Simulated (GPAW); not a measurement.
**Collinear magnetic orders of NdSb with GPAW**

Does NdSb prefer parallel or opposed moments, or none?

Program: GPAW 26.7.0. Level of theory: PBE with U = 6 eV on Nd f; plane waves with GPAW's PAW setups, scalar-relativistic. Results are calculated unless marked as measured.

**1. The structure**

It takes space group Fm-3m (No. 225, cubic). Conventional cell: a = 6.338 Å, b = 6.338 Å, c = 6.338 Å, α = 90.00°, β = 90.00°, γ = 90.00°. Nd has 6 Sb at 3.17 Å nearest. Nearest to Sb lie 6 Nd at 3.17 Å. Farther neighbours are not listed.

As a file:

```cif
data_structure
_symmetry_space_group_name_H-M 'P 1'
_symmetry_Int_Tables_number 1
_cell_length_a 4.4816
_cell_length_b 4.4816
_cell_length_c 4.4816
_cell_angle_alpha 60.000
_cell_angle_beta 60.000
_cell_angle_gamma 60.000
_cell_volume 63.65
loop_
_atom_site_label
_atom_site_type_symbol
_atom_site_fract_x
_atom_site_fract_y
_atom_site_fract_z
_atom_site_occupancy
Nd1 Nd 0.00000 0.00000 0.00000 1
Sb2 Sb 0.50000 0.50000 0.50000 1
```

**2. Run 1 (ferro +)**

The parallel start comes first: it fits the smallest cell, keeps the most symmetry and shows whether parallel moments form. A Hubbard U of customary size acts on the open shell; it was not fitted to this crystal.

Contents of order1.py:

```python
import json
import numpy as np
from ase import Atoms
from ase.parallel import paropen, parprint
from gpaw import GPAW

atoms = Atoms(['Nd', 'Sb'],
    cell=[[0.0, 3.169, 3.169],
         [3.169, 0.0, 3.169],
         [3.169, 3.169, 0.0]],
    scaled_positions=[[0.0, 0.0, 0.0],
         [0.5, 0.5, 0.5]],
    pbc=True,
    magmoms=[3.0, 0.0])
atoms.calc = GPAW(mode={'name': 'pw', 'ecut': 700},
    xc='PBE',
    kpts={'size': (12, 12, 12), 'gamma': True},
    occupations={'name': 'fermi-dirac', 'width': 0.15},
    convergence={'density': 1e-05, 'energy': 1e-05},
    maxiter=200,
    setups={'Nd': ':f,6.0'},
    txt='order1.txt')
e = atoms.get_potential_energy(force_consistent=True)
res = {'free_energy': e, 'energy_sigma0': atoms.get_potential_energy(), 'fermi_energy': atoms.calc.get_fermi_level()}
res['moments'] = atoms.get_magnetic_moments().tolist()
res['total'] = atoms.get_magnetic_moment()
parprint('site moments (muB):', np.round(res['moments'], 3))
parprint(f"total moment: {res['total']:.3f} muB")
parprint(f'free energy: {e:.6f} eV')
atoms.calc.write('order1.gpw')
with paropen('results.json', 'w') as f:
    json.dump(res, f)
```

Launch:

```
$ OMP_NUM_THREADS=1 mpirun -n 4 gpaw python order1.py > order1.log
```

Numbers of over 12 decimals in the logs are rounded to 6 here.

Output:

```text
site moments (muB): [ 2.953 -0.044]
total moment: 3.009 muB
free energy: -11.385685 eV

--- order1.txt ---
Input parameters:
  mode=PW(ecut=700),
  convergence={'density': 1e-05, 'energy': 1e-05},
  kpts=MonkhorstPack(size=(12, 12, 12), gamma=True),
  maxiter=200,
  occupations=Occupations(name='fermi-dirac', width=0.15),
  setups={'Nd': ':f,6.0'},
  xc=XC(name='PBE')

Diagonalizing LCAO Hamiltonian
Converting LCAO to pw mode

                 Sb

       Nd

Atoms  # Å, Bohr magnetons
|   | symbol |        x |        y |        z |    initial magnetic moments |
|---|--------|----------|----------|----------|-----------------------------|
| 0 |     Nd | 0.000000 | 0.000000 | 0.000000 | ( 0.0000,  0.0000,  3.0000) |
| 1 |     Sb | 3.169000 | 3.169000 | 3.169000 | ( 0.0000,  0.0000,  0.0000) |

Unit cell  # Å
| periodic |        x |        y |        z |  lengths |    angles |
|----------|----------|----------|----------|----------|-----------|
|      yes | 0.000000 | 3.169000 | 3.169000 | 4.481643 | 60.000000 |
|      yes | 3.169000 | 0.000000 | 3.169000 | 4.481643 | 60.000000 |
|      yes | 3.169000 | 3.169000 | 0.000000 | 4.481643 | 60.000000 |

Number of symmetries: 48

BZ-sampling:
  Number of BZ points: 1728
  Number of IBZ points: 72

  Monkhorst-Pack size: [12, 12, 12]
  Monkhorst-Pack shift: [0.041667, 0.041667, 0.041667]

K-points  # in reciprocal-cell coordinates
|     |                                coordinates |     weight |
|-----|--------------------------------------------|------------|
|   0 | ( -0.00000000,  -0.00000000,  -0.00000000) | 0.00057870 |
|   1 | (  0.08333333,   0.08333333,  -0.00000000) | 0.00347222 |
|   2 | (  0.08333333,   0.08333333,   0.08333333) | 0.00462963 |
|   3 | (  0.16666667,   0.08333333,   0.08333333) | 0.00694444 |
|   4 | (  0.16666667,   0.16666667,  -0.00000000) | 0.00347222 |
|   5 | (  0.16666667,   0.16666667,   0.08333333) | 0.01388889 |
|   6 | (  0.16666667,   0.16666667,   0.16666667) | 0.00462963 |
|   7 | (  0.25000000,   0.16666667,   0.08333333) | 0.01388889 |
|   8 | (  0.25000000,   0.16666667,   0.16666667) | 0.01388889 |
|   9 | (  0.25000000,   0.25000000,  -0.00000000) | 0.00347222 |
| ... |                                            |            |
|  71 | (  0.50000000,   0.50000000,   0.50000000) | 0.00231481 |

Plane wave coefficients: 2703
Cutoff: 700.0 eV

Spin-components: 2 (collinear spins)
Bands:           24
Projectors:      14
Spin-degeneracy: 1
Datatype:        complex128

Parallelization:
  kpt:    4
  domain: 1
  band:   1

Density:
  Valence electrons: 29.0
  Components: 2
  Grid points: [28 28 28]
  Charge: 0.0  # |e|

Potential:
  Grid points: [28 28 28]

species:
  Nd:
    name:    Neodymium
    Z:       60.0
    valence: 14
    core:    46
    charge:  0.0  # [|e|]
    Hubbard: {U: 6.0,  # eV
              l: 3,
              scale: True}
    compensation charges:
      type: gauss
      rc: 0.35  # [Å]
      lmax: 2
    cutoffs:
      filter: 1.17  # [Å]
      core: 2.04  # [Å]
    projectors
    | kind |    occ | energy [eV] | rcut [Å] |
    |------|--------|-------------|----------|
    |   5s |  2.000 |     -40.464 |    1.164 |
    |   6s |  2.000 |      -3.502 |    1.164 |
    |   5p |  6.000 |     -22.090 |    1.164 |
    |   6p |  0.000 |      -1.232 |    1.164 |
    |   5d |  0.000 |      -1.918 |    1.164 |
    |   4f |  4.000 |      -1.747 |    1.164 |
    |    d |        |      25.294 |    1.164 |
    |    f |        |      25.464 |    1.164 |

    Using partial waves for Nd as LCAO basis

  Sb:
    name:    Antimony
    Z:       51.0
    valence: 15
    core:    36
    charge:  0.0  # [|e|]
    compensation charges:
      type: gauss
      rc: 0.36  # [Å]
      lmax: 2
    cutoffs:
      filter: 2.23  # [Å]
      core: 2.23  # [Å]
    projectors
    | kind |    occ | energy [eV] | rcut [Å] |
    |------|--------|-------------|----------|
    |   5s |  2.000 |     -12.815 |    1.154 |
    |   5p |  3.000 |      -4.830 |    1.233 |
    |   4d | 10.000 |     -33.514 |    1.196 |
    |    s |        |      14.396 |    1.154 |
    |    p |        |      22.381 |    1.233 |
    |    d |        |      -6.303 |    1.196 |

    Using partial waves for Sb as LCAO basis

Reference energy: -438162.452774  # eV

eigensolver:
  PPCG
  Converge bands: occupied
  niter=2

density mixing:
  MSR1-Mixer
  Pratt-step length: 0.05
  Maximum mixing coefficient: 0.75
  Old densities: 10
  SVD Regularization: 0.005
  Good broyden scale: 1.0
  Trust region scale: 1.0
  Backstep threshold: 4.0
  History deletion threshold: 6.0
  Fourier metric: weight=20.0, sigma=0.015

occupation numbers:
  Fermi-Dirac:
    width: 0.1500  # eV

poisson solver:
  ecut: 5600.0  # eV

xc functional:
  name: PBE with 2 nearest neighbor stencil

convergence criteria:
- Maximum integral of absolute [dens]ity change: 1e-05 electrons / valence electron
- Maximum [total energy] change in last 3 cyles: 1e-05 eV / valence electron
- Maximum integral of absolute [eigenst]ate change: 4e-08 eV^2 / valence electron
maximum number of iterations: 200

SCF iterations
|iter     |      energy | eigst |  dens |  magmom |
|---------|-------------|-------|-------|---------|
|iter:   1|  -15.798648 | +0.66 |       |  +3.0059|
|iter:   2|   -8.789665 | -0.66 | -0.52 |  +2.8816|
|iter:   3|   -6.647449 | -0.39 | -0.84 |  +2.8349|
|iter:   4|   -6.716740 | -2.23 | -1.29 |  +2.8886|
|iter:   5|   -7.257410 | -2.49 | -1.35 |  +3.0684|
|iter:   6|   -9.220686 | -2.28 | -1.53 |  +3.2287|
|iter:   7|  -10.989221 | -1.43 | -1.72 |  +3.2150|
|iter:   8|  -11.280531 | -2.20 | -1.66 |  +3.1662|
|iter:   9|  -11.381600 | -2.13 | -1.79 |  +3.0933|
|iter:  10|  -11.373601 | -2.97 | -2.08 |  +3.0545|
|iter:  11|  -11.369676 | -3.41 | -2.32 |  +3.0321|
|iter:  12|  -11.367590 | -3.78 | -2.58 |  +3.0144|
|iter:  13|  -11.367243 | -4.53 | -3.09 |  +3.0098|
|iter:  14|  -11.367232 | -5.59 | -3.65 |  +3.0090|
|iter:  15|  -11.367235c| -6.70 | -4.16 |  +3.0090|
|iter:  16|  -11.367237c| -7.84c| -4.74 |  +3.0091|
|iter:  17|  -11.367237c| -7.63c| -5.02c|  +3.0090|

Converged in 17 steps
Energy contributions relative to reference atoms: (reference = -438162.452774)

Energy contributions:
  Kinetic:         -54.107402
  Coulomb:          43.854610
  Zero:              2.647888
  External:          0.000000
  Xc:               -3.743886
  Entropy:          -0.036895
  Spinorbit:         0.000000
  ----------------------------
  Free energy:     -11.385685
  Extrapolated:    -11.367237

dipole moment: (-39.307704, -39.307704, -39.307704)  # |e|*Ang

Total magnetic moment: (0.000000, 0.000000, 3.009022)

Local magnetic moments
|        x |        y |         z |
|----------|----------|-----------|
| 0.000000 | 0.000000 |  2.953293 |  # Nd   0
| 0.000000 | 0.000000 | -0.043998 |  # Sb   1

Fermi level: 7.902
Eigenvalues  # (at kpt = [-0.000, -0.000, -0.000])
| band index |      eig [eV] | occ [0-1] |      eig [eV] | occ [0-1] |
|------------|---------------|-----------|---------------|-----------|
|          0 |       -30.536 |     1.000 |       -29.133 |     1.000 |
|        ... |               |           |               |           |
|          4 |       -19.978 |     1.000 |       -19.990 |     1.000 |
|          5 |       -19.978 |     1.000 |       -19.990 |     1.000 |
|          6 |       -11.397 |     1.000 |       -10.364 |     1.000 |
|          7 |       -11.397 |     1.000 |       -10.364 |     1.000 |
|          8 |       -11.397 |     1.000 |       -10.364 |     1.000 |
|          9 |        -1.516 |     1.000 |        -1.520 |     1.000 |
|         10 |         2.689 |     1.000 |         8.334 |     0.053 |
|         11 |         2.689 |     1.000 |         8.334 |     0.053 |
|         12 |         2.689 |     1.000 |         8.334 |     0.053 |
|         13 |         8.817 |     0.002 |         9.088 |     0.000 |
|         14 |         8.817 |     0.002 |         9.088 |     0.000 |
|         15 |         8.817 |     0.002 |         9.088 |     0.000 |
|         16 |         8.874 |     0.002 |         9.996 |     0.000 |
|         17 |         8.874 |     0.002 |         9.996 |     0.000 |
|         18 |         8.874 |     0.002 |        10.406 |     0.000 |
|        ... |               |           |               |           |
|         23 |         9.513 |     0.000 |        12.328 |     0.000 |

No gap
No difference between direct/indirect transitions
```

Wall time 89 s (4 MPI ranks of Arm Neoverse V1, shared host); peak memory 1.1 GiB.

Read from the output:

```yaml
magnetization: 3.009 μB
final_state: ferromagnetic
largest_moment: 2.953 μB
```

After 17 cycles the largest moment stands at 2.95 μB.

**3. Order 2, typed as antiferro q=(0,0,1/2) +-**

Reversing part of the moments tests the sign of the couplings between them.

The cell is doubled to 4 atoms to hold this order. Its mesh is chosen so that both cells sample the same points.

Contents of order2.py:

```python
import json
import numpy as np
from ase import Atoms
from ase.parallel import paropen, parprint
from gpaw import GPAW

atoms = Atoms(['Nd', 'Nd', 'Sb', 'Sb'],
    cell=[[0.0, 3.169, 3.169],
         [3.169, 0.0, 3.169],
         [6.338, 6.338, 0.0]],
    scaled_positions=[[0.0, 0.0, 0.0],
         [0.0, 0.0, 0.5],
         [0.5, 0.5, 0.25],
         [0.5, 0.5, 0.75]],
    pbc=True,
    magmoms=[3.0, -3.0, 0.0, 0.0])
atoms.calc = GPAW(mode={'name': 'pw', 'ecut': 700},
    xc='PBE',
    kpts={'size': (12, 12, 6), 'gamma': True},
    occupations={'name': 'fermi-dirac', 'width': 0.15},
    convergence={'density': 1e-05, 'energy': 1e-05},
    maxiter=200,
    setups={'Nd': ':f,6.0'},
    txt='order2.txt')
e = atoms.get_potential_energy(force_consistent=True)
res = {'free_energy': e, 'energy_sigma0': atoms.get_potential_energy(), 'fermi_energy': atoms.calc.get_fermi_level()}
res['moments'] = atoms.get_magnetic_moments().tolist()
res['total'] = atoms.get_magnetic_moment()
parprint('site moments (muB):', np.round(res['moments'], 3))
parprint(f"total moment: {res['total']:.3f} muB")
parprint(f'free energy: {e:.6f} eV')
atoms.calc.write('order2.gpw')
with paropen('results.json', 'w') as f:
    json.dump(res, f)
```

Launch:

```
$ OMP_NUM_THREADS=1 mpirun -n 4 gpaw python order2.py > order2.log
```

Output:

```text
Input parameters:
  mode=PW(ecut=700),
  convergence={'density': 1e-05, 'energy': 1e-05},
  kpts=MonkhorstPack(size=(12, 12, 6), gamma=True),
  maxiter=200,
  occupations=Occupations(name='fermi-dirac', width=0.15),
  setups={'Nd': ':f,6.0'},
  xc=XC(name='PBE')

Diagonalizing LCAO Hamiltonian
Converting LCAO to pw mode

                          Sb

                 Sb

                 Nd

       Nd

Atoms  # Å, Bohr magnetons
|   | symbol |        x |        y |        z |    initial magnetic moments |
|---|--------|----------|----------|----------|-----------------------------|
| 0 |     Nd | 0.000000 | 0.000000 | 0.000000 | ( 0.0000,  0.0000,  3.0000) |
| 1 |     Nd | 3.169000 | 3.169000 | 0.000000 | ( 0.0000,  0.0000, -3.0000) |
| 2 |     Sb | 3.169000 | 3.169000 | 3.169000 | ( 0.0000,  0.0000,  0.0000) |
| 3 |     Sb | 6.338000 | 6.338000 | 3.169000 | ( 0.0000,  0.0000,  0.0000) |

Number of symmetries: 4

BZ-sampling:
  Number of BZ points: 864
  Number of IBZ points: 242

  Monkhorst-Pack size: [12, 12, 6]
  Monkhorst-Pack shift: [0.041667, 0.041667, 0.083333]

Plane wave coefficients: 5390
Cutoff: 700.0 eV

Spin-components: 2 (collinear spins)
Bands:           39
Projectors:      28
Spin-degeneracy: 1
Datatype:        complex128

Parallelization:
  kpt:    4
  domain: 1
  band:   1

Density:
  Valence electrons: 58.0
  Components: 2
  Grid points: [28 28 56]
  Charge: 0.0  # |e|

Potential:
  Grid points: [28 28 56]

[... setups left out ...]
Reference energy: -876324.905549  # eV

convergence criteria:
- Maximum integral of absolute [dens]ity change: 1e-05 electrons / valence electron
- Maximum [total energy] change in last 3 cyles: 1e-05 eV / valence electron
- Maximum integral of absolute [eigenst]ate change: 4e-08 eV^2 / valence electron
maximum number of iterations: 200

SCF iterations
|iter     |      energy | eigst |  dens |  magmom |
|---------|-------------|-------|-------|---------|
|iter:   1|  -31.500774 | +0.97 |       |  +0.0000|
|iter:   2|  -17.673033 | -0.17 | -0.53 |  -0.0000|
|iter:   3|  -13.438274 | +0.19 | -0.80 |  -0.0000|
|iter:   4|  -13.430228 | -0.71 | -1.14 |  +0.0000|
|iter:   5|  -14.054700 | -1.38 | -1.39 |  -0.0000|
|iter:   6|  -17.925932 | -1.34 | -1.46 |  +0.0000|
[...]
|iter:  16|  -22.114898c| -5.02 | -4.11 |  +0.0000|
|iter:  17|  -22.114963c| -5.54 | -4.23 |  -0.0000|
|iter:  18|  -22.115118c| -5.23 | -4.16 |  +0.0000|
[...]
|iter:  22|  -22.117516 | -3.80 | -3.96 |  -0.0000|
|iter:  23|  -22.122903 | -2.22 | -3.88 |  +0.0000|
|iter:  24|  -22.118022 | -2.33 | -3.26 |  +0.0000|
|iter:  25|  -22.115986 | -2.84 | -4.11 |  +0.0000|
```

The job ended after 22 min (4 MPI ranks; peak memory 3.1 GiB).

The run was cut off at its time limit.

It was cut off while still iterating. More time helps where the residual falls; where it has stalled, the mixing must change.

**4. Run 3 (antiferro q=(0,1/2,1/2) +-)**

Another pattern of signs weighs the neighbour shells otherwise.

The cell is doubled to 4 atoms to hold this order. Its mesh is chosen so that both cells sample the same points.

order3.py is the script of step 3 with these lines changed:

```diff
@@ -8,8 +8,8 @@
     cell=[[0.0, 3.169, 3.169],
-         [3.169, 0.0, 3.169],
-         [6.338, 6.338, 0.0]],
+         [6.338, 0.0, 6.338],
+         [6.338, 3.169, 3.169]],
     scaled_positions=[[0.0, 0.0, 0.0],
-         [0.0, 0.0, 0.5],
-         [0.5, 0.5, 0.25],
-         [0.5, 0.5, 0.75]],
+         [0.0, 0.5, 0.0],
+         [0.5, 0.0, 0.5],
+         [0.5, 0.5, 0.5]],
     pbc=True,
@@ -18,3 +18,3 @@
     xc='PBE',
-    kpts={'size': (12, 12, 6), 'gamma': True},
+    kpts={'size': (12, 6, 12), 'gamma': True},
     occupations={'name': 'fermi-dirac', 'width': 0.15},
@@ -23,3 +23,3 @@
     setups={'Nd': ':f,6.0'},
-    txt='order2.txt')
+    txt='order3.txt')
 e = atoms.get_potential_energy(force_consistent=True)
@@ -31,3 +31,3 @@
 parprint(f'free energy: {e:.6f} eV')
-atoms.calc.write('order2.gpw')
+atoms.calc.write('order3.gpw')
 with paropen('results.json', 'w') as f:
```

Launch:

```
$ OMP_NUM_THREADS=1 mpirun -n 4 gpaw python order3.py > order3.log
```

Output:

```text
UserWarning: The angles between your unit-cell vectors are 30.0, 54.7 and 60.0 degrees.  Results may be wrong!  Please Niggli-reduce your unit-cell so that the angles are closer to 90 degrees:

  from ase.build import niggli_reduce
  niggli_reduce(atoms)

UserWarning: The angles between your unit-cell vectors are 30.0, 54.7 and 60.0 degrees.  Results may be wrong!  Please Niggli-reduce your unit-cell so that the angles are closer to 90 degrees:

  from ase.build import niggli_reduce
  niggli_reduce(atoms)

[...]
- Maximum integral of absolute [eigenst]ate change: 4e-08 eV^2 / valence electron
maximum number of iterations: 200

SCF iterations
|iter     |      energy | eigst |  dens |  magmom |
|---------|-------------|-------|-------|---------|
|iter:   1|  -31.483687 | +0.98 |       |  +0.0000|
|iter:   2|  -17.648512 | -0.18 | -0.53 |  -0.0000|
|iter:   3|  -13.376666 | +0.15 | -0.81 |  -0.0000|
|iter:   4|  -13.391848 | -0.74 | -1.17 |  +0.0000|
|iter:   5|  -13.867500 | -1.42 | -1.39 |  -0.0000|
|iter:   6|  -16.228942 | -1.44 | -1.47 |  +0.0000|
|iter:   7|  -19.624473 | -1.19 | -1.79 |  -0.0000|
|iter:   8|  -20.398253 | -1.76 | -1.65 |  +0.0000|
```

Wall time 23 min (4 MPI ranks); peak memory 4.5 GiB.

The program warns that the cell vectors are strongly skewed. A reduced cell would be the safer input.

The run was cut off at its time limit.

The skewed cell forces a large grid; a reduced cell would run far faster.

**5. Run 4 (no spin polarisation)**

A run without seeds gives the energy of the state without moments.

Contents of nospin.py:

```python
import json
import numpy as np
from ase import Atoms
from ase.parallel import paropen, parprint
from gpaw import GPAW

atoms = Atoms(['Nd', 'Sb'],
    cell=[[0.0, 3.169, 3.169],
         [3.169, 0.0, 3.169],
         [3.169, 3.169, 0.0]],
    scaled_positions=[[0.0, 0.0, 0.0],
         [0.5, 0.5, 0.5]],
    pbc=True)
atoms.calc = GPAW(mode={'name': 'pw', 'ecut': 700},
    xc='PBE',
    kpts={'size': (12, 12, 12), 'gamma': True},
    occupations={'name': 'fermi-dirac', 'width': 0.15},
    convergence={'density': 1e-05, 'energy': 1e-05},
    maxiter=200,
    setups={'Nd': ':f,6.0'},
    txt='nospin.txt')
e = atoms.get_potential_energy(force_consistent=True)
res = {'free_energy': e, 'energy_sigma0': atoms.get_potential_energy(), 'fermi_energy': atoms.calc.get_fermi_level()}
parprint(f'free energy: {e:.6f} eV')
atoms.calc.write('nospin.gpw')
with paropen('results.json', 'w') as f:
    json.dump(res, f)
```

Launch:

```
$ OMP_NUM_THREADS=1 mpirun -n 4 gpaw python nospin.py > nospin.log
```

Output:

```text
free energy: -5.660378 eV

--- nospin.txt ---
Input parameters:
  mode=PW(ecut=700),
  convergence={'density': 1e-05, 'energy': 1e-05},
  kpts=MonkhorstPack(size=(12, 12, 12), gamma=True),
  maxiter=200,
  occupations=Occupations(name='fermi-dirac', width=0.15),
  setups={'Nd': ':f,6.0'},
  xc=XC(name='PBE')

Diagonalizing LCAO Hamiltonian
Converting LCAO to pw mode

                 Sb

       Nd

[...]
|          0 |       -29.415 |     2.000 |
|        ... |               |           |
|          5 |       -20.110 |     2.000 |
|          6 |       -10.533 |     2.000 |
|          7 |       -10.533 |     2.000 |
|          8 |       -10.533 |     2.000 |
[...]
|         18 |         9.319 |     0.000 |
|         19 |         9.883 |     0.000 |
|         20 |         9.883 |     0.000 |
|         21 |        10.388 |     0.000 |

No gap
No difference between direct/indirect transitions

[key lines of the parts left out:]
Free energy:      -5.660378
Converged in 17 steps
dipole moment: (-39.106331, -39.106331, -39.106331)  # |e|*Ang
Fermi level: 7.728
```

Wall time 41 s (4 MPI ranks); peak memory 0.91 GiB; 2.7 min of CPU time.

This step gave:

```yaml
final_state: non-magnetic (no spin polarisation)
```

It lies 5725 meV a seeded atom over the first start.

**6. Ranking**

These are free energies at a smearing of 0.15 eV, so its entropy term is in the differences. They are divided by the number of seeded atoms, so that cells of unlike size compare. Wavevectors q in the names are fractions of the reciprocal vectors of the first run's cell.

Orders:

```tsv
start	final state	typed order kept	energy over the lowest (meV a seeded atom)	largest site moment (μB)	net moment (μB a primitive cell)	mesh matched	CPU time (s)
ferro +	ferromagnetic	yes	0	2.953	3.009	yes	356.9
no spin polarisation	non-magnetic	-	5725	0	0	yes	162.4
```

**7. Results**

* lower run: with moments
* largest site moment: 2.95 μB
* next state: non-magnetic, 5725 meV a seeded atom higher
* run without spin seeds, over the lowest: 5725 meV a seeded atom

What this shows: No opposed order could be compared. The parallel start holds moments up to 2.95 μB. 2 starts gave no converged result and are missing from the ranking; a lower order may hide there. Under a U a spinless open shell is left with part-filled orbitals, which the U penalises, so its energy is no clean measure of what the moments gain. No antiferromagnetic order was obtained, so the session says nothing on how the moments order. Open f shells have many stationary orbital fillings, so the state need not be the lowest, and spin-only moments miss the orbital part.

[Logs and program files are shortened in this print: banners, set-up blocks, solver, clock and traceback lines can be left out without a mark of their own.]

[Logs are printed without paths, hosts, clocks, repeated set-up lines and the standing remarks that a program may print on its own settings, such as how far it seeks lower states.]

[Hosts, paths, dates, database ids (printed as entryN), source tags and the programs' standing remarks are cut or masked in the printed files.]

[Where a cell is said to come from a database of computed structures, the database is the Materials Project.]
